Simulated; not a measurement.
# The valence band of CmBi as photoemission sees it, part 4 of 4

Aim: the valence spectrum of CmBi from He I to hard X-rays, and which orbitals make each feature.

DFT, PBE, plane-wave PAW, default files, scalar-relativistic (the session's first sound run).

So far, absolute magnetization (μB): step 2 (the base run, PBE) 7.12; step 3 (with spin–orbit coupling, PBE spin-orbit) 6.80; step 4 (with a Hubbard U, PBE+U) 7.28; step 5 (with PBEsol) 7.10; step 6 (with r²SCAN, r2SCAN) 7.24.

In doubt: an open 5f shell, unless half filled, can sit in one of many states, so energies may not be the lowest and differences between runs may mislead.

### Step 8. Another try

In this try the input is made faulty on purpose, to show what that does.

This step: DFT, PBE, plane-wave PAW, default files, scalar-relativistic; changed: basis.ecutrho_ratio = 2, scf.max_iter = 60.

The input, input.yaml:

```yaml
crystal:
  lattice:
    - [0.0, 3.164, 3.164]
    - [3.164, 0.0, 3.164]
    - [3.164, 3.164, 0.0]
  atoms:
    - { symbol: Cm, position: [0.5, 0.5, 0.5], spin: 7.0 }
    - { symbol: Bi, position: [0.0, 0.0, 0.0] }
magnetization:
  spin_polarized: true
kpoints:
  mp_grid: { grid: [10, 10, 10] }
scf:
  occupations: { method: fermi_dirac, width: 0.05 }
  n_extra_bands: 8
  max_iter: 60
hamiltonian:
  xc: pbe
  pseudopotentials: { kind: paw }
output:
  forces: true
  stress: true
  dos:
    projected: true
    de: 0.05
    e_range: [-28, 12]
    nscf_kmesh: { grid: [18, 18, 18] }
basis:
  ecutrho_ratio: 2
```

Command:

```bash
dft run input.yaml --threads 2 --pin off --max-ram 4096MiB --backend cpu --events-out ev --progress --plain --runs-dir out
```

Numbers of over 12 decimals in the logs are rounded to 6 here.

Output:

```text
Warning: basis.ecutrho_ratio = 2 (ecutrho = 840 eV) is below the records' recommended 1680 eV
settings of this run that can trade accuracy for cost: basis.ecutrho_ratio < 4. Do not mix this run's numbers with those of runs without the same settings; the input reference describes each key
[...]
Crystal: 2 atoms, lattice volume = 63.349 Å³
Basis set: ecut = 420 eV, 1243 PW (Γ), exchange–correlation on 60×60×60 points (8 copies of the dense FFT grid, shifted against one another)
Bands: 25, of which v1, the nominal top of the filled ones, is band 17 counted from 1 (16 counted from 0)
Symmetry: 48 space group operations
[...]
k-points: 47 of 1000
[...]
Starting moments: Σ|m| = 7 μB on 1 of 2 sites
[...]
SCF iter  10: F=-28592.283468 eV  HF=-28592.283468 eV  |F-HF|=1.40e-9  |Δ(HF+E_count)|=   3.95e-9  Δρ=2.25e-6 (↑1.23e-6 ↓2.25e-6)  dr2=6.26e-9  dr2_m=4.22e-10  M=6.981 μB ∫|m|=7.120 μB  ethr=2.60e-10  ⟨swp⟩=3.1  Hψ=8199  notcnv=0
SCF 1 converged in 10 iterations: F = -28592.283468 eV  dr2 = 6.26e-9
[...]
SCF converged after 10 iterations
Magnetization: 6.9811 μB (19.9906 up, 13.0094 down)
Absolute magnetization: 7.1217 μB (∫|ρ↑−ρ↓|, with the PAW one-centre terms)
[...]
Per-site moments (μB) at R_I (Å): [(6.780325, 1.305150), (-0.061313, 1.305150)]
Free energy (F): -28592.283468 eV
[...]
Internal energy: -28592.281064 eV  (E = F + TS)
E sigma→0 (E₀):  -28592.282266 eV
Entropy (-TS):   -0.002403 eV (-1.202 meV/atom)
Fermi energy:    12.892899 eV
[...]
--- Stress (GPa, compression-positive) ---
        3.448585      -0.000000       0.000000
       -0.000000       3.448585      -0.000000
        0.000000      -0.000000       3.448585
  P = ⅓ Tr σ = 3.4486 GPa (34.486 kbar)
--- Band table (eV; the first three rows and the last of 94) ---
  k-point 0 ↑: bands = [... 13 lower, 9.5998, 9.7322, 9.7322, 9.7322, 13.7465, 13.7465, 13.7465, 14.2346, ... 4 higher]
  k-point 1 ↑: bands = [... 13 lower, 9.6062, 9.7220, 9.7220, 9.7328, 12.5788, 13.1692, 13.1692, 14.0274, ... 4 higher]
  k-point 2 ↑: bands = [... 13 lower, 9.6232, 9.6971, 9.6971, 9.7343, 11.1622, 12.2416, 12.2416, 14.1779, ... 4 higher]
  k-point 46 ↓: bands = [... 13 lower, 13.3180, 13.4010, 13.4734, 13.4912, 13.5624, 13.6113, 13.7551, 15.6657, ... 4 higher]
[...]
```

Run time: 26 s. Hardware: 2 threads of Arm Neoverse V2, shared host; peak memory 0.52 GiB; 52 s of CPU time.

Residual by cycle:

cycle, log10 residual and a bar from the least value:
```
        1       -0.4 ##############################
        2       -0.6 #############################
        3       -2.3 #######################
        4       -2.7 #####################
        5       -3.5 ##################
        6       -3.8 #################
        7       -4.8 #############
        8       -5.8 #########
        9       -7.1 ####
       10       -8.2
```

The run finished. A setting was moved off its sound value on purpose, so it serves as a test and not as the result.

The fault put into the input: a density cutoff under four times the waves' (basis.ecutrho_ratio = 2).

Side by side:

```
                               quantity   this run  sound run  difference
                       free energy (eV)  -28592.28  -28592.28    -0.00308
           energy at zero smearing (eV)  -28592.28  -28592.28    -0.00308
                  smearing term TS (eV)  0.0024032  0.0024029      3.8e-7
                      Fermi energy (eV)     12.893     12.893      2.6e-4
                 gap by band count (eV)    -1.1273    -1.1271     -2.2e-4
                     magnetization (μB)     6.9811     6.9812     -4.4e-5
            absolute magnetization (μB)     7.1217     7.1217     -6.6e-5
                         pressure (GPa)     3.4486     3.3974      0.0512
DOS at the Fermi level (states/eV/cell)     0.2863     0.2862      1.0e-4
```

### Step 9. Other settings: basis.xc_grid = 1 and scf.eigensolver.kind = "davidson"

This step: DFT, PBE, plane-wave PAW, default files, scalar-relativistic; changed: basis.xc_grid = 1, scf.eigensolver.kind = "davidson".

Some settings are changed to see whether the read-outs move.

input.yaml: that of step 8 with these lines changed.

```diff
@@ -15,3 +15,3 @@
   n_extra_bands: 8
-  max_iter: 60
+  eigensolver: { kind: davidson }
 hamiltonian:
@@ -28,2 +28,2 @@
 basis:
-  ecutrho_ratio: 2
+  xc_grid: 1
```

Output:

```text
[...]
Crystal: 2 atoms, lattice volume = 63.349 Å³
Basis set: ecut = 420 eV, 1243 PW (Γ)
Bands: 25, of which v1, the nominal top of the filled ones, is band 17 counted from 1 (16 counted from 0)
Symmetry: 48 space group operations
[...]
k-points: 47 of 1000
[...]
Starting moments: Σ|m| = 7 μB on 1 of 2 sites
[...]
SCF iter  10: F=-28592.280386 eV  HF=-28592.280386 eV  |F-HF|=2.10e-8  |Δ(HF+E_count)|=   1.14e-7  Δρ=3.87e-6 (↑2.14e-6 ↓3.87e-6)  dr2=2.96e-8  dr2_m=5.73e-10  M=6.981 μB ∫|m|=7.120 μB  ethr=1.59e-10  ⟨swp⟩=3.7  Hψ=4977  notcnv=0
SCF 1 converged in 10 iterations: F = -28592.280386 eV  dr2 = 2.96e-8
  Residual-converged pass: ⟨swp⟩=3.0  Hψ=4214  notcnv=0  max |occ|·‖R‖ = 6.6e-6 eV (tolerance 6.7e-6 eV)  dr2=2.88e-8  dr2_m=5.57e-10  dr2_onsite=5.40e-9  max |Δocc| = 3.6e-9
[...]
SCF converged after 10 iterations
Magnetization: 6.9812 μB (19.9906 up, 13.0094 down)
Absolute magnetization: 7.1217 μB (∫|ρ↑−ρ↓|, with the PAW one-centre terms)
[...]
Per-site moments (μB) at R_I (Å): [(6.780104, 1.305150), (-0.061371, 1.305150)]
Free energy (F): -28592.280386 eV
[...]
Internal energy: -28592.277984 eV  (E = F + TS)
E sigma→0 (E₀):  -28592.279185 eV
Entropy (-TS):   -0.002402 eV (-1.201 meV/atom)
Fermi energy:    12.892664 eV
[...]
--- Stress (GPa, compression-positive) ---
        3.397415       0.000000      -0.000000
       -0.000000       3.397415       0.000000
        0.000000       0.000000       3.397415
  P = ⅓ Tr σ = 3.3974 GPa (33.974 kbar)
--- Band table (eV; the first three rows and the last of 94) ---
  k-point 0 ↑: bands = [... 13 lower, 9.6000, 9.7322, 9.7322, 9.7322, 13.7460, 13.7460, 13.7460, 14.2344, ... 4 higher]
  k-point 1 ↑: bands = [... 13 lower, 9.6064, 9.7221, 9.7221, 9.7328, 12.5785, 13.1689, 13.1689, 14.0270, ... 4 higher]
  k-point 2 ↑: bands = [... 13 lower, 9.6235, 9.6972, 9.6972, 9.7344, 11.1619, 12.2414, 12.2414, 14.1774, ... 4 higher]
  k-point 46 ↓: bands = [... 13 lower, 13.3179, 13.4008, 13.4733, 13.4910, 13.5623, 13.6110, 13.7549, 15.6656, ... 4 higher]
```

Elapsed: 13 s, on 2 threads; peak memory 0.5 GiB.

Numbers from this step:

* free energy: -28592.2804 eV
* energy at zero smearing: -28592.2792 eV
* smearing term TS: 0.002402 eV
* Fermi energy: 12.89 eV
* magnetization: 6.981 μB
* absolute magnetization: 7.122 μB
* site moments: 6.780, -0.06137 μB
* pressure: 3.397 GPa
* share of occupied states in no projected shell: 0.0011 of the occupied states in the window
* DOS at the Fermi level: 0.2862 states/eV/cell

The DOS has structure finer than the step of the table below, so its rows give means over 1 eV, whole bins alone (the curve runs from -24.0 to 1.43 eV). Peaks (eV: height): total -22.1: 45.7, -19.4: 10.8, -3.3: 33.5, 0.6: 18.7; Cm 5f -3.3: 32.3, 0.6: 18.0; Bi 6p -3.4: 0.790, -3.0: 0.870, -1.6: 2.50; Cm 6d -10.3: 0.808, -1.6: 1.73, 0.3: 0.806, 0.8: 0.665; Bi 6s -10.3: 3.57.

* holds the states left over by the projection beside any projected weight of its own. DOS against E, zero at the Fermi level; means over each step; 7 of 9 lines; values in states/eV/cell:

```
E (eV)   total    Cm 5f    Bi 6p    Cm 6d    Bi 6s    Cm 7s   Cm 7p*
   -23   0.336   6.3e-5  0.00103   2.6e-4   2.9e-4   6.7e-5        0
   -22    12.6  0.00132   0.0463   0.0233  0.00918  0.00577        0
   -21  0.0184        0   1.3e-5   5.6e-6        0   1.2e-6        0
   -20   0.490        0   0.0126  0.00327  0.00834  0.00149        0
   -19    2.51   4.9e-5   0.0491  0.00810  0.00858  0.00297        0
   -18       0        0        0        0        0        0        0
   -17       0        0        0        0        0        0        0
   -16       0        0        0        0        0        0        0
   -15       0        0        0        0        0        0        0
   -14       0        0        0        0        0        0        0
   -13       0        0        0        0        0        0        0
   -12       0        0        0        0        0        0        0
   -11   0.498  0.00143  0.00615   0.0356    0.350   0.0957  0.00897
   -10    1.50  0.00786  0.00805    0.230     1.17   0.0490   0.0360
    -9       0        0        0        0        0        0        0
    -8       0        0        0        0        0        0        0
    -7       0        0        0        0        0        0        0
    -6       0        0        0        0        0        0        0
    -5  0.0238   4.7e-4   0.0115  0.00629   1.5e-4  0.00517   1.5e-4
    -4    1.16    0.367    0.439    0.174   0.0125    0.162  0.00894
    -3    7.54     6.48    0.648    0.217   0.0218    0.142   0.0269
    -2    2.45    0.123     1.36    0.854   0.0170   0.0324   0.0595
    -1    1.68    0.202    0.886    0.546  0.00731   0.0105   0.0299
     0    1.74     1.30    0.105    0.298  0.00165  0.00616   0.0319
```

Simulated valence spectra by photon energy, shown to 13 eV, since a deeper line would dwarf them at some energies; the 100 % can be that line's tail at the edge; this run's widths, added to any smearing of the DOS itself: Gaussian 0.2 eV, Lorentzian 0.1 eV. Table of intensity by binding energy, zero at the Fermi level; values in % of the maximum within 13 eV:

```csv
binding energy (eV),21.2 eV,150 eV,1486.7 eV,5414.7 eV,5950 eV
-1.0,0.371,0.0460,0.0510,0.0781,0.0828
-0.5,0.640,0.0638,0.0719,0.116,0.124
0.0,3.80,0.148,0.194,0.435,0.476
0.5,11.9,0.498,0.639,1.42,1.56
1.0,38.7,1.82,2.28,4.84,5.30
1.5,85.5,2.07,3.09,8.73,9.72
2.0,58.2,1.45,2.14,6.08,6.78
2.5,19.0,2.03,2.25,3.60,3.85
3.0,43.7,24.4,24.6,26.2,26.5
3.5,43.4,27.2,27.5,28.8,29.0
4.0,19.7,2.53,2.76,4.14,4.40
4.5,5.00,0.551,0.611,0.965,1.03
5.0,0.744,0.235,0.243,0.292,0.301
5.5,0.405,0.140,0.145,0.176,0.182
6.0,0.277,0.0937,0.0984,0.124,0.129
6.5,0.210,0.0677,0.0722,0.0963,0.101
7.0,0.173,0.0517,0.0562,0.0808,0.0852
7.5,0.154,0.0414,0.0462,0.0730,0.0779
8.0,0.151,0.0345,0.0400,0.0717,0.0777
8.5,0.171,0.0303,0.0372,0.0792,0.0873
9.0,0.247,0.0291,0.0394,0.106,0.120
9.5,0.571,0.0368,0.0600,0.222,0.256
10.0,9.89,0.356,0.753,3.72,4.35
10.5,20.8,0.615,1.36,6.80,7.95
11.0,2.55,0.122,0.257,1.30,1.52
11.5,-,0.0281,0.0502,0.205,0.237
12.0,-,0.0175,0.0278,0.0898,0.102
12.5,-,0.0152,0.0239,0.0715,0.0802
```

Maxima picked by a test of local sharpness, so broad peaks and shoulders can be missing; peaks within 0.45 eV of a curve's cut are left out. Valence peaks, by row:

| photon energy (eV) | binding energy (eV) | height (% of the maximum within 13 eV) | main shell | its share (%) |
| --- | --- | --- | --- | --- |
| 21.2 | 10.3 | 34.17 | Cm 6d | 55.09 |
| 21.2 | 3.25 | 99.63 | Cm 5f | 76.46 |
| 21.2 | 1.65 | 100 | Cm 6d | 52.6 |
| 150 | 22.05 | 45.83 | Bi 5d | 94.63 |
| 150 | 19.4 | 6.82 | Cm 6p | 96.75 |
| 150 | 3.25 | 100 | Cm 5f | 99.81 |
| 1487 | 22.05 | 110.3 | Bi 5d | 96.7 |
| 1487 | 19.35 | 10.27 | Cm 6p | 94.37 |
| 1487 | 3.25 | 100 | Cm 5f | 99.5 |
| 5415 | 22.05 | 312.7 | Bi 5d | 92.91 |
| 5415 | 19.4 | 61.36 | Cm 6p | 97.17 |
| 5415 | 10.25 | 11.18 | Bi 6s | 86.6 |
| 5415 | 3.25 | 100 | Cm 5f | 97.65 |
| 5415 | 1.65 | 9.913 | Bi 6p | 49.63 |
| 5950 | 22.05 | 338.9 | Bi 5d | 92.32 |
| 5950 | 19.4 | 72 | Cm 6p | 97.34 |
| 5950 | 10.25 | 13.07 | Bi 6s | 87.35 |
| 5950 | 3.25 | 100 | Cm 5f | 97.31 |
| 5950 | 1.65 | 11.06 | Bi 6p | 51.44 |

Spectra as before, but with a recipe of its own (widths, and in some runs the light), which changes peak heights and what is resolved: Gaussian 0.2 eV, Lorentzian 0.1 eV plus 0 times the binding energy, unpolarised light, analyser at 90°, Fermi edge at 300 K; some photon energies differ too.

### Step 10. What came out

* least gap on the mesh and the path: under 0.05 eV or none
* strongest listed peak within 13 eV of the zero, at 1486.7 eV: 3.2 eV binding, mostly Cm 5f
* strongest listed peak within 13 eV of the zero, at 21.2 eV: 1.6 eV binding, mostly Cm 6d
* Cm 5f centre of the filled part: -3.19 eV (7.2 states an atom)
* PBE (16 s on 2 threads): no clear gap, highest Al Kα peak within 13 eV at 3.2 eV (Cm 5f)
* spin–orbit (3.9 min on 2 threads): no clear gap, highest Al Kα peak within 13 eV at 3.4 eV (Cm 5f)
* +U (17 s on 2 threads): no clear gap, highest Al Kα peak within 13 eV at 6.8 eV (Cm 5f)
* PBEsol (19 s on 2 threads): no clear gap, highest Al Kα peak within 13 eV at 3.1 eV (Cm 5f)
* r²SCAN (40 s on 2 threads): no clear gap, highest Al Kα peak within 13 eV at 4.0 eV (Cm 5f)
* without spin (7.5 s on 2 threads): no clear gap, highest Al Kα peak within 13 eV at 0.1 eV (Cm 5f)
* other settings (13 s on 2 threads): no clear gap, highest Al Kα peak within 13 eV at 3.2 eV (Cm 5f)

In words: CmBi is without a gap at the base level, and its valence spectrum changes with photon energy as the shells' cross sections do. At 21.2 eV the valence spectrum has its highest listed peaks within 10.8 eV at 1.6 eV (Cm 6d) and 3.2 eV (Cm 5f). At 1486.7 eV the valence spectrum has its highest listed peak within 13 eV at 3.2 eV (Cm 5f). The shell named is the one with most of the intensity, cross sections included, not always the one with most states there. At 21.2 eV the area is led by Cm 6d (39 %), at 9251.7 eV by Bi 5d (46 %), a shell that the model's window at 21.2 eV leaves out. These are Kohn–Sham levels; self-energy shifts and satellites are missing. Semilocal functionals underbind filled localised shells, so the Bi 5d peak should lie deeper in a measurement, and spin–orbit coupling splits d and f lines of heavy atoms. Each run has its own recipe for the spectra (widths, photon energies, in some runs the light), so peak heights and places can differ between runs for that reason too. The state is magnetic, reached from one typed start; no other magnetic start was tried. Band theory can't give the multiplets or the screened and unscreened peaks that open f shells show in photoemission, so the f part is a rough guide.

[Logs are printed without paths, hosts, clocks, repeated set-up lines and the standing remarks that a program may print on its own settings, such as how far it seeks lower states.]

[Hosts, paths, dates, database ids (printed as entryN), source tags and the programs' standing remarks are cut or masked in the printed files.]

[Maps of the electrostatic potential energy from the program leave out the sawtooth potential of an applied field or a dipole correction, so their vacuum need not be flat; work functions include it.]

[Peak lists hold at most the 14 tallest peaks of each spectrum; further lines can be left out.]
